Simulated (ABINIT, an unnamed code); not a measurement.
# Do two plane-wave codes agree on Ga2O3 (C2/m)?, part 3 of 3

At matched settings, how closely do two programs agree for Ga2O3 (C2/m)?

ABINIT 10.8.3 and the unnamed code; PBE and many-body steps on it, plane waves. Known limits of the many-body steps: not at the basis limit; no spin-orbit coupling; coarse k mesh.

So far. Step 6 (ABINIT, norm-conserving, contour deformation): Against G0W0 in ABINIT (4×4×2 mesh, 116 bands, screening to 98 eV, Godby-Needs plasmon pole), the gap moves by −0.018 eV. Step 7 (unnamed code, norm-conserving, Godby-Needs plasmon pole): Against G0W0 in ABINIT (4×4×2 mesh, 116 bands, screening to 98 eV, Godby-Needs plasmon pole), the gap moves by −0.042 eV.

## (8) the unnamed code, PAW, contour deformation

This step: G0W0 on PBE, plane waves, PAW.

input.yaml reads:

```yaml
crystal:
  lattice:
    - [6.107, -1.51855, 0.0]
    - [6.107, 1.51855, 0.0]
    - [-1.3859888959, 0.0, 5.630008738]
  atoms:
    - { symbol: Ga, position: [0.0905, 0.0905, 0.7946] }
    - { symbol: Ga, position: [0.9095, 0.9095, 0.2054] }
    - { symbol: Ga, position: [0.65866, 0.65866, 0.31402] }
    - { symbol: Ga, position: [0.34134, 0.34134, 0.68598] }
    - { symbol: O, position: [0.1645, 0.1645, 0.1098] }
    - { symbol: O, position: [0.8355, 0.8355, 0.8902] }
    - { symbol: O, position: [0.1733, 0.1733, 0.5632] }
    - { symbol: O, position: [0.8267, 0.8267, 0.4368] }
    - { symbol: O, position: [0.4959, 0.4959, 0.2566] }
    - { symbol: O, position: [0.5041, 0.5041, 0.7434] }
kpoints:
  mp_grid: { grid: [4, 4, 2] }
hamiltonian:
  xc: pbe
scf:
  occupations: { method: fixed }
gw:
  n_empty_bands: 56
  ecut_chi: 97.96
  qp_bands: [v2, c2]
  qp_kpoints: [[0.5, 0.5, 0.5], [0.0, 0.0, 0.0]]
  screening: { model: contour_deformation }
```

Launch:

```bash
dft run input.yaml --threads 4 --pin off --max-ram 14745MiB --backend cpu --events-out ev --progress --plain --runs-dir out
```

Numbers of over 12 decimals in the logs are rounded to 6 here.

Log:

```text
[...]
Crystal: 10 atoms, lattice volume = 104.423 Å³
Basis set: ecut = 420 eV, 2037 PW (Γ)
Bands: 54, of which v1, the nominal top of the filled ones, is band 44 counted from 1 (43 counted from 0)
Symmetry: 4 space group operations
[...]
k-points: 14 of 32
[...]
SCF iter   1: F=—  HF=-18539.926260 eV  |F-HF|=—  |Δ(HF+E_count)|=         —  Δρ=1.24e-3  dr2=6.11e-4  ethr=1.77e-3  ⟨swp⟩=4.9  Hψ=2394  notcnv=0  defer=111
[...]
SCF iter   6: F=-18539.927689 eV  HF=-18539.927689 eV  |F-HF|=1.89e-8  |Δ(HF+E_count)|=   6.70e-7  Δρ=8.31e-6  dr2=7.48e-8  ethr=1.14e-10  ⟨swp⟩=8.5  Hψ=3166  notcnv=0
SCF 1 converged in 6 iterations: F = -18539.927689 eV  dr2 = 7.48e-8
[...]
NSCF: frozen V_eff on 14 k-points
G₀W₀ screening: q 1/14
[... further progress lines ...]
[...]
SCF converged after 6 iterations
Free energy (F): -18539.927689 eV
[...]
Internal energy: -18539.927689 eV  (E = F + TS)
E sigma→0 (E₀):  -18539.927689 eV
Fermi energy:    8.222671 eV
[...]
--- Band table (eV; the first three rows and the last of 14) ---
  k-point 0: bands = [... 40 lower, 7.5774, 7.7573, 7.9471, 8.2093, 10.6614, 13.9692, 15.0002, 15.0326, ... 6 higher]
  k-point 1: bands = [... 40 lower, 7.5795, 7.6085, 7.7407, 7.9279, 13.0354, 13.1647, 14.9987, 15.4967, ... 6 higher]
  k-point 2: bands = [... 40 lower, 7.1899, 7.4948, 7.7062, 8.1819, 12.9972, 14.5692, 15.2336, 16.2805, ... 6 higher]
  k-point 13: bands = [... 40 lower, 7.6028, 7.6330, 7.6400, 8.2227, 13.4521, 13.5823, 14.5200, 14.8146, ... 6 higher]
--- G₀W₀: contour deformation, 6 samples at zero and on the imaginary axis and 1 off it, 32 q-points, 56 empty bands' worth ---
[...]
0    43      7.9471   -27.1840     5.2109   -21.6008  0.7638     7.5728     7.5748  root
     0    44      8.2093   -27.8415     5.4736   -21.9651  0.7649     7.8042     7.8065  root
     0    45     10.6614   -12.2376    -3.0021   -16.6942  0.8283    12.1391    12.1160  root
     0    46     13.9692   -11.6331    -3.6585   -17.1349  0.8118    15.8744    15.8125  root
    13    43      7.6400   -27.3213     5.3497   -21.5430  0.7644     7.2087     7.2114  root
    13    44      8.2227   -27.1952     5.5040   -21.3094  0.7613     7.8388     7.8409  root
    13    45     13.4521   -13.2243    -3.2788   -18.3361  0.8112    15.3410    15.2852  root
    13    46     13.5823   -12.3823    -3.3891   -17.5350  0.8086    15.3985    15.3458  root
```

It took 24 s on 4 threads of Arm Neoverse V2, shared host; peak memory 0.46 GiB.

This step gave:

```
G0W0 gap on the points computed : 4.275 eV
starting gap on the mesh        : 2.439 eV
Z at the valence top            : 0.7613
Z at the conduction bottom      : 0.8283
k of the valence top            : -0.5, -0.5, -0.5
k of the conduction bottom      : 0, 0, 0
gap by the linearised equation  : 4.300 eV
```

Against G0W0 in ABINIT (4×4×2 mesh, 116 bands, screening to 98 eV, contour deformation), the gap moves by +0.186 eV.

## (9) the unnamed code, norm-conserving, contour deformation

This step: G0W0 on PBE, plane waves, norm-conserving pseudopotentials.

Edit input.yaml of step 8 so:

```diff
@@ -20,2 +20,3 @@
   xc: pbe
+  pseudopotentials: { kind: nc, accuracy: stringent }
 scf:
@@ -28 +29,4 @@
   screening: { model: contour_deformation }
+  pair_densities: pseudo
+basis:
+  ecutwfc: 1224.51
```

Log:

```text
[...]
Crystal: 10 atoms, lattice volume = 104.423 Å³
Basis set: ecut = 1224.51 eV, 10161 PW (Γ)
Bands: 72, of which v1, the nominal top of the filled ones, is band 60 counted from 1 (59 counted from 0)
Symmetry: 4 space group operations
[...]
k-points: 14 of 32
[...]
0    61     12.4258   -10.9106    -2.9583   -15.1088  0.8280    13.6808    13.6656  root
     0    62     15.7113   -10.5227    -3.6224   -15.8984  0.8123    17.5165    17.4645  root
    13    59      9.3796   -26.2731     5.3165   -20.5677  0.7656     8.9886     8.9907  root
    13    60      9.9677   -26.2534     5.4743   -20.4236  0.7625     9.6103     9.6122  root
    13    61     15.1998   -11.9175    -3.2431   -16.8678  0.8115    16.9510    16.9070  root
    13    62     15.3301   -11.2323    -3.3583   -16.2574  0.8090    17.0405    16.9968  root
[key lines of the parts left out:]
SCF converged after 10 iterations
Free energy (F): -29739.820967 eV
Fermi energy:    9.967683 eV
```

The job ended after 83 s (4 threads; peak memory 1.1 GiB).

This step gave:

| Property | Result |
| --- | --- |
| G0W0 gap on the points computed | 4.053 eV |
| starting gap on the mesh | 2.458 eV |
| k of the valence top | -0.5, -0.5, -0.5 |
| k of the conduction bottom | 0, 0, 0 |
| gap by the linearised equation | 4.071 eV |

Against G0W0 in ABINIT (4×4×2 mesh, 116 bands, screening to 98 eV, contour deformation), the gap moves by −0.036 eV.

## (10) The runs together

Times are wall times on the hardware named with each run, good to a factor of about two.

| run | mesh | bands | screening cutoff (eV) | DFT gap (eV) | gap on the mesh (eV) | direct (eV) | ε∞ used | time |
| --- | --- | --- | --- | --- | --- | --- | --- | --- |
| ABINIT, norm-conserving, Godby-Needs plasmon pole | 4×4×2 | 116 | 98 | 2.462 | 4.107 | 4.140 | 4.10 | - |
| ABINIT, norm-conserving, contour deformation | 4×4×2 | 116 | 98 | 2.462 | 4.089 | 4.125 | 4.16 | - |
| unnamed code, norm-conserving, Godby-Needs plasmon pole | 4×4×2 | 116 | 97.96 | 2.458 | 4.065 | - | 4.09 | 81 s |
| unnamed code, PAW, contour deformation | 4×4×2 | 100 | 97.96 | 2.439 | 4.275 | - | 4.12 | 24 s |
| unnamed code, norm-conserving, contour deformation | 4×4×2 | 116 | 97.96 | 2.458 | 4.053 | - | 4.09 | 83 s |

## (11) Outcome

```json
{
  "ABINIT, norm-conserving, Godby-Needs plasmon pole": "4.107 eV",
  "ABINIT, norm-conserving, contour deformation": "4.089 eV",
  "unnamed code, norm-conserving, Godby-Needs plasmon pole": "4.065 eV",
  "unnamed code, PAW, contour deformation": "4.275 eV",
  "unnamed code, norm-conserving, contour deformation": "4.053 eV",
  "known limits": "not at the basis limit; no spin-orbit coupling; coarse k mesh"
}
```

unnamed code, norm-conserving, Godby-Needs plasmon pole lies −0.042 eV from ABINIT, norm-conserving, Godby-Needs plasmon pole; the starts differ by −0.004 eV and the shifts by −0.038 eV. The unnamed code solves the quasiparticle equation for its root while ABINIT linearises it; linearised, the unnamed code gives 4.071 eV, −0.036 eV from ABINIT. The unnamed code, PAW, contour deformation lies +0.186 eV from ABINIT, norm-conserving, contour deformation; the starts differ by −0.023 eV and the shifts by +0.209 eV. The unnamed code solves the quasiparticle equation for its root while ABINIT linearises it; linearised, the unnamed code gives 4.300 eV, +0.211 eV from ABINIT. The unnamed code, norm-conserving, contour deformation lies −0.036 eV from ABINIT, norm-conserving, contour deformation; the starts differ by −0.004 eV and the shifts by −0.032 eV. The unnamed code solves the quasiparticle equation for its root while ABINIT linearises it; linearised, the unnamed code gives 4.070 eV, −0.019 eV from ABINIT. Rows with PAW differ in potentials and in the treatment of core-valence exchange; only pairs with norm-conserving files and the same frequency model test the programs themselves. The unnamed code builds its density on the GW mesh itself and its time holds the whole chain; ABINIT read a density from a denser mesh. Bands and cutoff are finite, so the gap is not at the basis limit. The miss can reach some tenths of an eV and take either sign; the mesh is an error of its own. In the G0W0 runs levels were corrected at 2 k points alone, so a gap called «on the mesh» is the least over those, and an edge elsewhere would be missed. The 4×4×2 mesh is coarse for this cell (its supercell is 12 Å along the shortest edge). The RPA ε∞ on it, from the PBE start, is 3.88, 4.08 and 4.31; such meshes misread the long-range screening, most where the gap is narrow. The many-body steps are scalar-relativistic: spin-orbit coupling is not in them.

[Paths, hosts, dates, memory and timing lines, banners, echoed tables and standing remarks are left out of the program output.]

[Logs are printed without paths, hosts, clocks, repeated set-up lines and the standing remarks that a program may print on its own settings, such as how far it seeks lower states.]

[Runs of the session that timed out or met a known fault of the program may be left out.]

[Hosts, paths, dates, database ids (printed as entryN), source tags and the programs' standing remarks are cut or masked in the printed files.]

[G0W0 gaps are taken among the corrected bands and points alone; a level outside them can change the order at an edge.]

[Where the unnamed code stands beside ABINIT at settings called matched, ABINIT's density can come from a denser mesh and the files from another edition; pairs whose starting gaps differed by over 0.03 eV were left out, so agreement reads better than it is.]
